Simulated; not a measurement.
# MgSc2S4 (Fd-3m): Sc_i (4-fold void), q = +3

Wanted: the geometry of Sc_i (4-fold void) at charge +3 in MgSc2S4 (Fd-3m), and the states that it brings. We take a cell of 56 host atoms with 1 Sc put in.

Main program and level: unnamed code; plane-wave PAW DFT, PBEsol; relaxation and single points of a defect supercell at fixed charge in a uniform background.

**1. Set-up**

The cell holds 57 atoms: 8 Mg, 17 Sc and 32 S. Cell: a = 10.581 Å, b = 10.581 Å, c = 10.581 Å, α = 90.0°, β = 90.0°, γ = 90.0°. It derives from MgSc2S4 (space group Fd-3m). Nearest the centre at fractional (0.162, 0.125, 0.088): Sc57 at 0.00 Å, Mg1 at 2.36 Å, Mg5 at 2.36 Å, S25 at 2.36 Å, S49 at 2.36 Å, S53 at 2.79 Å, S46 at 2.79 Å, S37 at 3.16 Å. The cell carries charge +3.

Known beforehand: the electronic dielectric constant, 6.61, and the static one, 15.67, from a response run on this crystal (DFPT, PBEsol) at that run's own cell.

The cell's shortest repeat is 10.6 Å.

**2. Relaxation, PBEsol**

Each atom starts 0.05 Å or so off its site in a random direction: a symmetric start keeps its symmetry, and would miss off-centre moves and Jahn–Teller distortions. Forces are taken at one point at (¼, ¼, ¼). The cell holds 3 electrons fewer than the neutral one, with a uniform background that keeps it neutral on the whole.

qp3.relax/input.yaml reads:

```yaml
crystal:
  lattice:
    - [10.58071308, 0.0, 0.0]
    - [0.0, 10.58071308, 0.0]
    - [0.0, 0.0, 10.58071308]
  atoms:
    - { symbol: Mg, position: [0.0, 0.0, 0.0] }
    - { symbol: Mg, position: [0.0, 0.5, 0.5] }
    - { symbol: Mg, position: [0.5, 0.0, 0.5] }
    - { symbol: Mg, position: [0.5, 0.5, 0.0] }
    - { symbol: Mg, position: [0.25, 0.25, 0.25] }
    - { symbol: Mg, position: [0.25, 0.75, 0.75] }
    - { symbol: Mg, position: [0.75, 0.25, 0.75] }
    - { symbol: Mg, position: [0.75, 0.75, 0.25] }
    - { symbol: Sc, position: [0.125, 0.125, 0.625] }
    - { symbol: Sc, position: [0.125, 0.625, 0.125] }
    - { symbol: Sc, position: [0.625, 0.125, 0.125] }
    - { symbol: Sc, position: [0.625, 0.625, 0.625] }
    - { symbol: Sc, position: [0.375, 0.375, 0.625] }
    - { symbol: Sc, position: [0.375, 0.875, 0.125] }
    - { symbol: Sc, position: [0.875, 0.375, 0.125] }
    - { symbol: Sc, position: [0.875, 0.875, 0.625] }
    - { symbol: Sc, position: [0.375, 0.125, 0.875] }
    - { symbol: Sc, position: [0.375, 0.625, 0.375] }
    - { symbol: Sc, position: [0.875, 0.125, 0.375] }
    - { symbol: Sc, position: [0.875, 0.625, 0.875] }
    - { symbol: Sc, position: [0.125, 0.375, 0.875] }
    - { symbol: Sc, position: [0.125, 0.875, 0.375] }
    - { symbol: Sc, position: [0.625, 0.375, 0.375] }
    - { symbol: Sc, position: [0.625, 0.875, 0.875] }
    - { symbol: S, position: [0.38308278, 0.11691722, 0.11691722] }
    - { symbol: S, position: [0.38308278, 0.61691722, 0.61691722] }
    - { symbol: S, position: [0.88308278, 0.11691722, 0.61691722] }
    - { symbol: S, position: [0.88308278, 0.61691722, 0.11691722] }
    - { symbol: S, position: [0.36691722, 0.36691722, 0.86691722] }
    - { symbol: S, position: [0.36691722, 0.86691722, 0.36691722] }
    - { symbol: S, position: [0.86691722, 0.36691722, 0.36691722] }
    - { symbol: S, position: [0.86691722, 0.86691722, 0.86691722] }
    - { symbol: S, position: [0.36691722, 0.13308278, 0.63308278] }
    - { symbol: S, position: [0.36691722, 0.63308278, 0.13308278] }
    - { symbol: S, position: [0.86691722, 0.13308278, 0.13308278] }
    - { symbol: S, position: [0.86691722, 0.63308278, 0.63308278] }
    - { symbol: S, position: [0.11691722, 0.11691722, 0.38308278] }
    - { symbol: S, position: [0.11691722, 0.61691722, 0.88308278] }
    - { symbol: S, position: [0.61691722, 0.11691722, 0.88308278] }
    - { symbol: S, position: [0.61691722, 0.61691722, 0.38308278] }
    - { symbol: S, position: [0.38308278, 0.38308278, 0.38308278] }
    - { symbol: S, position: [0.38308278, 0.88308278, 0.88308278] }
    - { symbol: S, position: [0.88308278, 0.38308278, 0.88308278] }
    - { symbol: S, position: [0.88308278, 0.88308278, 0.38308278] }
    - { symbol: S, position: [0.13308278, 0.36691722, 0.63308278] }
    - { symbol: S, position: [0.13308278, 0.86691722, 0.13308278] }
    - { symbol: S, position: [0.63308278, 0.36691722, 0.13308278] }
    - { symbol: S, position: [0.63308278, 0.86691722, 0.63308278] }
    - { symbol: S, position: [0.13308278, 0.13308278, 0.86691722] }
    - { symbol: S, position: [0.13308278, 0.63308278, 0.36691722] }
    - { symbol: S, position: [0.63308278, 0.13308278, 0.36691722] }
    - { symbol: S, position: [0.63308278, 0.63308278, 0.86691722] }
    - { symbol: S, position: [0.11691722, 0.38308278, 0.11691722] }
    - { symbol: S, position: [0.11691722, 0.88308278, 0.61691722] }
    - { symbol: S, position: [0.61691722, 0.38308278, 0.61691722] }
    - { symbol: S, position: [0.61691722, 0.88308278, 0.11691722] }
    - { symbol: Sc, position: [0.161988, 0.125, 0.088012] }
  host:
    repeats: [1, 1, 1]
    atoms:
      - { symbol: Mg, position: [0.0, 0.0, 0.0] }
      - { symbol: Mg, position: [0.0, 0.5, 0.5] }
      # ... 54 more atoms of the perfect host
total_charge: 3
basis:
  ecutwfc: 420
  xc_grid: 2
hamiltonian:
  xc: pbesol
kpoints:
  mp_grid: { grid: [1, 1, 1], shift: [0.25, 0.25, 0.25] }
scf:
  occupations: { method: fixed }
  max_iter: 60
output:
  forces: true
  charged_corrections:
    epsilon: 6.61
    static_epsilon: 15.67
    defect_position: [0.161988, 0.125, 0.088012]
relax:
  f_tol: 0.02
  max_steps: 80
  random_displacement: { amplitude: 0.05, seed: 6409 }
checkpoint:
  write: "../qp3.relax.run"
  compress: false
  write_wavefunctions: true
  write_every: 100000
```

Run with:

```bash
> dft run input.yaml --threads 4 --pin off --max-ram 14131MiB --backend cpu --events-out ev --progress --plain --runs-dir out
```

Numbers of over 12 decimals in the logs are rounded to 6 here.

Log:

```text
[... repeated set-up lines and file paths are left out, and long positions are rounded to six places ...]
Engine: dft, aarch64-unknown-linux-gnu
Pseudopotentials: kind: paw
Pseudopotential: Mg, paw, valence charge 10, recommended cutoff 420 eV (normal), Mg.paw
Pseudopotential: Sc, paw, valence charge 11, recommended cutoff 420 eV (normal), Sc.paw
Pseudopotential: S, paw, valence charge 6, recommended cutoff 420 eV (normal), S.paw
Functional definition: PBEsol
  exchange = pbesol_x
  correlation = pbesol_c
Crystal: 57 atoms, lattice volume = 1184.527 Å³
Basis set: ecut = 420 eV, 23031 PW (Γ), exchange–correlation on 144×144×144 points (8 copies of the dense FFT grid, shifted against one another)
Bands: 285, of which v1, the nominal top of the filled ones, is band 228 counted from 1 (227 counted from 0)
Symmetry: 1 space group operations
k-points: 1
Non-local potential: Mg, projectors of the file, l = 0: 3, l = 1: 2, l = 2: 1
Non-local potential: Sc, projectors of the file, l = 0: 3, l = 1: 2, l = 2: 3, l = 3: 1
Non-local potential: S, projectors of the file, l = 0: 2, l = 1: 2, l = 2: 2
PAW form: soft (Blöchl's): semilocal exchange-correlation on the pseudo side does not see the compensation charge
PAW frozen core: Mg, regenerated for the run's functional, and the local potential with it (the file was generated under x = pbe(κ = 0.804, μ = 0.219515), c = pbe(β = 0.066725))
PAW frozen core: Sc, regenerated for the run's functional, and the local potential with it (the file was generated under x = pbe(κ = 0.804, μ = 0.219515), c = pbe(β = 0.066725))
PAW frozen core: S, regenerated for the run's functional, and the local potential with it (the file was generated under x = pbe(κ = 0.804, μ = 0.219515), c = pbe(β = 0.066725))
PAW one-centre angular grid: Mg, 110 points (default); XC on 64 Gauss nodes
PAW one-centre angular grid: Sc, 590 points (default); XC on 64 Gauss nodes
PAW one-centre angular grid: S, 110 points (default); XC on 64 Gauss nodes
Initial density: superposition of atomic densities (neutral atoms scaled as one to the charged cell's electrons: chi_scale 0, normalization atom), corrected by the library's trained network
Initial wavefunctions: pseudopotential atomic-orbital guess
Functional: x = pbesol(κ = 0.804, μ = 0.123457), c = pbesol(β = 0.046)
SCF iter   1: F=—  HF=-79628.919024 eV  |F-HF|=—  |Δ(HF+E_count)|=         —  Δρ=1.30e-2  dr2=3.92e0  ethr=1.77e-3  ⟨swp⟩=4.0  Hψ=759  notcnv=0  defer=54
preconditioner: auto → Resta (q_TF=auto, 2.327 Å⁻¹)  ε∞=6.7  [insulator: Δε(μ)=0.746 eV  Ē_g=7.203 eV  n_scr=250 (ndim 8)  ℏωp=17.3 eV  f_vac=0.021  ε∞_Penn≈6.7]
SCF iter   2: F=—  HF=-79628.055362 eV  |F-HF|=—  |Δ(HF+E_count)|=   8.64e-1  Δρ=4.10e-3  dr2=3.07e-1  ethr=8.59e-4  ⟨swp⟩=4.0  Hψ=514  notcnv=0  defer=54
SCF iter   3: F=—  HF=-79627.993947 eV  |F-HF|=—  |Δ(HF+E_count)|=   6.14e-2  Δρ=2.09e-3  dr2=9.27e-2  ethr=6.73e-5  ⟨swp⟩=3.0  Hψ=416  notcnv=0  defer=55
SCF iter   4: F=—  HF=-79627.969548 eV  |F-HF|=—  |Δ(HF+E_count)|=   2.44e-2  Δρ=8.65e-4  dr2=1.99e-2  ethr=2.03e-5  ⟨swp⟩=3.0  Hψ=463  notcnv=0  defer=55
SCF iter   5: F=—  HF=-79627.966996 eV  |F-HF|=—  |Δ(HF+E_count)|=   2.55e-3  Δρ=3.91e-4  dr2=3.83e-3  ethr=4.36e-6  ⟨swp⟩=3.0  Hψ=529  notcnv=0  defer=55
SCF iter   6: F=—  HF=-79627.967144 eV  |F-HF|=—  |Δ(HF+E_count)|=   1.48e-4  Δρ=1.21e-4  dr2=2.85e-4  ethr=8.39e-7  ⟨swp⟩=2.0  Hψ=413  notcnv=0  defer=55
SCF iter   7: F=—  HF=-79627.967148 eV  |F-HF|=—  |Δ(HF+E_count)|=   3.87e-6  Δρ=4.53e-5  dr2=3.71e-5  ethr=6.25e-8  ⟨swp⟩=2.0  Hψ=411  notcnv=0  defer=55
SCF iter   8: F=-79627.967152 eV  HF=-79627.967151 eV  |F-HF|=1.32e-6  |Δ(HF+E_count)|=   2.51e-6  Δρ=1.22e-5  dr2=3.35e-6  ethr=2.19e-9  ⟨swp⟩=4.0  Hψ=923  notcnv=0
SCF 1 converged in 8 iterations: F = -79627.967152 eV  dr2 = 3.35e-6
  greatest PAW one-centre occupation: 1.000 electrons in one spin orbital (limit 2), on the Mg atom at site 4 (counted from 0), in its partial waves of l = 0
relax step   1: F+E_penalty+E_count = -79627.96715185 eV  Δ(F+E_penalty+E_count) = +0.000e0 eV  max|allowed force component| = 3.743e0 eV/Å  Δτ_max = 0.0000 Å  (8 SCF iters, dr2 threshold 1.00e-5 eV, accepted)
[... the SCF cycles and remarks between the steps are left out from here to the last step ...]
relax step   2: F+E_penalty+E_count = -79630.99813257 eV  Δ(F+E_penalty+E_count) = -3.031e0 eV  max|allowed force component| = 1.766e0 eV/Å  Δτ_max = 0.1948 Å  (6 SCF iters, dr2 threshold 1.00e-4 eV, accepted)
relax step   3: F+E_penalty+E_count = -79631.99274089 eV  Δ(F+E_penalty+E_count) = -9.946e-1 eV  max|allowed force component| = 5.042e-1 eV/Å  Δτ_max = 0.1947 Å  (6 SCF iters, dr2 threshold 1.00e-4 eV, accepted)
relax step   4: F+E_penalty+E_count = -79632.24119045 eV  Δ(F+E_penalty+E_count) = -2.484e-1 eV  max|allowed force component| = 2.527e-1 eV/Å  Δτ_max = 0.1445 Å  (6 SCF iters, dr2 threshold 2.07e-5 eV, accepted)
relax step   5: F+E_penalty+E_count = -79632.29330195 eV  Δ(F+E_penalty+E_count) = -5.211e-2 eV  max|allowed force component| = 4.580e-2 eV/Å  Δτ_max = 0.1437 Å  (6 SCF iters, dr2 threshold 5.21e-6 eV, accepted)
SCF iter   1: F=—  HF=-79632.293230 eV  |F-HF|=—  |Δ(HF+E_count)|=         —  Δρ=4.70e-4  dr2=2.87e-3  ethr=8.11e-6  ⟨swp⟩=5.0  Hψ=799  notcnv=0  defer=54
SCF iter   2: F=—  HF=-79632.292710 eV  |F-HF|=—  |Δ(HF+E_count)|=   5.20e-4  Δρ=2.36e-4  dr2=4.91e-4  ethr=6.29e-7  ⟨swp⟩=2.0  Hψ=510  notcnv=0  defer=54
SCF iter   3: F=—  HF=-79632.292647 eV  |F-HF|=—  |Δ(HF+E_count)|=   6.26e-5  Δρ=6.09e-5  dr2=5.42e-5  ethr=1.08e-7  ⟨swp⟩=2.0  Hψ=463  notcnv=0  defer=51
SCF iter   4: F=—  HF=-79632.294056 eV  |F-HF|=—  |Δ(HF+E_count)|=   1.41e-3  Δρ=1.61e-5  dr2=3.74e-6  ethr=1.19e-8  ⟨swp⟩=2.0  Hψ=462  notcnv=0  defer=51
SCF iter   5: F=—  HF=-79632.294058 eV  |F-HF|=—  |Δ(HF+E_count)|=   2.31e-6  Δρ=4.76e-6  dr2=5.35e-7  ethr=8.20e-10  ⟨swp⟩=2.0  Hψ=462  notcnv=0  defer=51
SCF iter   6: F=—  HF=-79632.294058 eV  |F-HF|=—  |Δ(HF+E_count)|=   3.04e-7  Δρ=2.16e-6  dr2=1.12e-7  ethr=2.19e-11  ⟨swp⟩=4.0  Hψ=924  notcnv=0
SCF iter   7: F=-79632.294059 eV  HF=-79632.294059 eV  |F-HF|=8.24e-9  |Δ(HF+E_count)|=   2.55e-8  Δρ=9.68e-7  dr2=1.99e-8  ethr=2.19e-11  ⟨swp⟩=4.0  Hψ=903  notcnv=0
SCF 6 converged in 7 iterations: F = -79632.294059 eV  dr2 = 1.99e-8
relax step   6: F+E_penalty+E_count = -79632.29405851 eV  Δ(F+E_penalty+E_count) = -7.566e-4 eV  max|allowed force component| = 1.146e-2 eV/Å  Δτ_max = 0.0138 Å  (7 SCF iters, accepted)
NSCF: frozen V_eff on 1 k-points
the band table was solved once a step of the walk had ended and its energy, with any forces and stress, was formed, with the checks that follow a solve (1200 applications of the Hamiltonian). They found nothing against the state; [...]
SCF converged after 7 iterations
Free energy (F): -79632.294059 eV
Harris-Foulkes:  -79632.294059 eV  (|F-HF|=8.24e-9)
Internal energy: -79632.294059 eV  (E = F + TS)
E sigma→0 (E₀):  -79632.294059 eV
Fermi energy:    6.047494 eV
--- Per-component energies (eV) ---
  E_band       = -5927.451598
  E_kinetic    = 8469.976474
  E_local      = -34114.298241  (includes V_loc(G=0)·N_el)
  E_nonlocal   = 3048.228788
  E_hartree    = 12141.282766
  E_xc         = -5077.899389
  E_vxc        = -5299.807681  (∫ρ·V_xc dr)
  E_paw        = -36769.034746  (= ΣΔE_a)
  E_vpaw       = -2314.110844  (= ΣTr[D̂ρ^β])
  E_aug_tail   = 0.000202  (compensation charges beyond the density's cutoff)
  E_ewald      = -27335.196614
  E_core_change = 4.646701  (= ΣΔE_core)
  E_smearing   = -0.000000  (= −TS)
  E_closure    = -0.000000  (closes the sum)
  E_deformation_potential = 41.554041  (in the stress; not in F)
  Σ components = -79632.294059   (vs F -79632.294059, Δ=0.00e0)
--- Forces (eV/Å), atoms counted from 1 ---
  atom   1  Mg     0.00813457     0.00679846     0.00798726
  atom   2  Mg    -0.00180193     0.00206496     0.00288183
  [... 2 atoms left out ...]
  atom   5  Mg    -0.00801792    -0.00716022    -0.01023052
  [... 11 atoms left out ...]
  atom  17  Sc     0.00356650    -0.00298790    -0.00275407
  [... 7 atoms left out ...]
  atom  25  S     -0.00931193     0.00129297     0.00279420
  [... 9 atoms left out ...]
  atom  35  S      0.00698456    -0.00471056    -0.00427551
  [... 1 atom left out ...]
  atom  37  S      0.00422535     0.00384749    -0.01136605
  [... 8 atoms left out ...]
  atom  46  S     -0.00436745     0.00667748    -0.00501551
  [... 2 atoms left out ...]
  atom  49  S     -0.00374360    -0.00176703     0.00324581
  [... 3 atoms left out ...]
  atom  53  S      0.00263481    -0.01145513     0.00225600
  [... 3 atoms left out ...]
  atom  57  Sc     0.01040077     0.00999800     0.00851869
  max |Σ_I F_I| component: 1.96e-5 eV/Å
--- Charged-cell corrections in eV (Makov–Payne, q = +3.000 e, ε = 15.670) ---
  F (periodic)     = -79632.294059  (uncorrected; the corrections below are reported, never added to it)
  E_corr1          = +1.108882  (monopole, q²α_M/2εL)
  F Makov-Payne    = -79631.185177  (F + E_corr1; no measured alignment; for a localised charge, not one spread in a band: unchecked)
  no potential alignment in this run, which stands beside a crystal: run the host's input off dft write-host-input, and read the two finished runs by dft place-levels (neither reads a slab, a wire or a sheet, whose cell leaves a vacuum)
--- Band table (eV) ---
  k-point 0: bands = ["-68.4411", "-68.4393", "-68.0040", "-68.0040", [... 277 left out ...] "10.0688", "10.1736", "10.2845", "10.2847"]
--- Relaxed structure (6 steps of the walk, 6 accepted, 0 SCFs on fresh bases) ---
  F+E_penalty+E_count = -79632.29405851 eV   max|allowed force component| = 1.146e-2 eV/Å
  atoms:
    - { symbol: Mg, position: [-0.027840, -0.028181, -0.028931] }
    - { symbol: Mg, position: [0.003852, 0.500217, 0.499395] }
    [... 2 atoms left out ...]
    - { symbol: Mg, position: [0.278378, 0.277992, 0.277373] }
    [... 11 atoms left out ...]
    - { symbol: Sc, position: [0.378294, 0.125012, 0.871260] }
    [... 7 atoms left out ...]
    - { symbol: S, position: [0.370073, 0.122644, 0.121871] }
    [... 9 atoms left out ...]
    - { symbol: S, position: [0.880618, 0.127323, 0.126513] }
    [... 1 atom left out ...]
    - { symbol: S, position: [0.122990, 0.122610, 0.368955] }
    [... 8 atoms left out ...]
    - { symbol: S, position: [0.127706, 0.880243, 0.126510] }
    [... 2 atoms left out ...]
    - { symbol: S, position: [0.127666, 0.127289, 0.879510] }
    [... 3 atoms left out ...]
    - { symbol: S, position: [0.123021, 0.369723, 0.121848] }
    [... 3 atoms left out ...]
    - { symbol: Sc, position: [0.125249, 0.124868, 0.124083] }
```

The job ended after 90 s (4 threads of Arm Neoverse V1, shared host; peak memory 2.1 GiB).

Step by step:

| step | energy less that of the first step (eV) | largest force component (eV/Å) |
| --- | --- | --- |
| 1 | 0.0000 | 3.7432 |
| 2 | -3.0310 | 1.7657 |
| 3 | -4.0256 | 0.5042 |
| 4 | -4.2740 | 0.2527 |
| 5 | -4.3262 | 0.0458 |
| 6 | -4.3269 | 0.0115 |

The atoms that moved most (Å, from the sites as typed, ahead of the random displacement, the mean shift of all atoms taken out):

| atom | dx | dy | dz | length |
| --- | --- | --- | --- | --- |
| Sc57 | -0.386 | -0.001 | 0.384 | 0.544 |
| Mg1 | -0.291 | -0.298 | -0.304 | 0.516 |
| Mg5 | 0.303 | 0.297 | 0.292 | 0.515 |
| S32 | -0.180 | -0.186 | -0.193 | 0.322 |
| S41 | 0.192 | 0.186 | 0.179 | 0.322 |
| S35 | 0.148 | -0.061 | -0.067 | 0.174 |
| S37 | 0.067 | 0.061 | -0.147 | 0.173 |
| S46 | -0.054 | 0.141 | -0.067 | 0.166 |

The largest force component ends at 0.0115 eV/Å, within the tolerance of 0.02 eV/Å. The energy fell by 4.33 eV, counted from the randomly displaced start.

Neighbours of Sc57 at the end:

| atom | distance (Å) |
| --- | --- |
| S49 | 2.588 |
| S46 | 2.589 |
| S35 | 2.589 |
| S25 | 2.591 |
| S53 | 2.591 |
| S37 | 2.591 |
| Mg1 | 2.805 |
| Mg5 | 2.807 |

(Part 1 of 2 ends here.)

[Logs are printed without paths, hosts, clocks, repeated set-up lines and the standing remarks that a program may print on its own settings, such as how far it seeks lower states.]

[Hosts, paths, dates, database ids (printed as entryN), source tags and the programs' standing remarks are cut or masked in the printed files.]

[A defect's name tells the site on which it was built; relaxed atoms can leave that site.]

[For some hosts the program warned that the k-mesh of the response run may be too coarse for force constants and the static dielectric constant; such warnings are not shown here.]
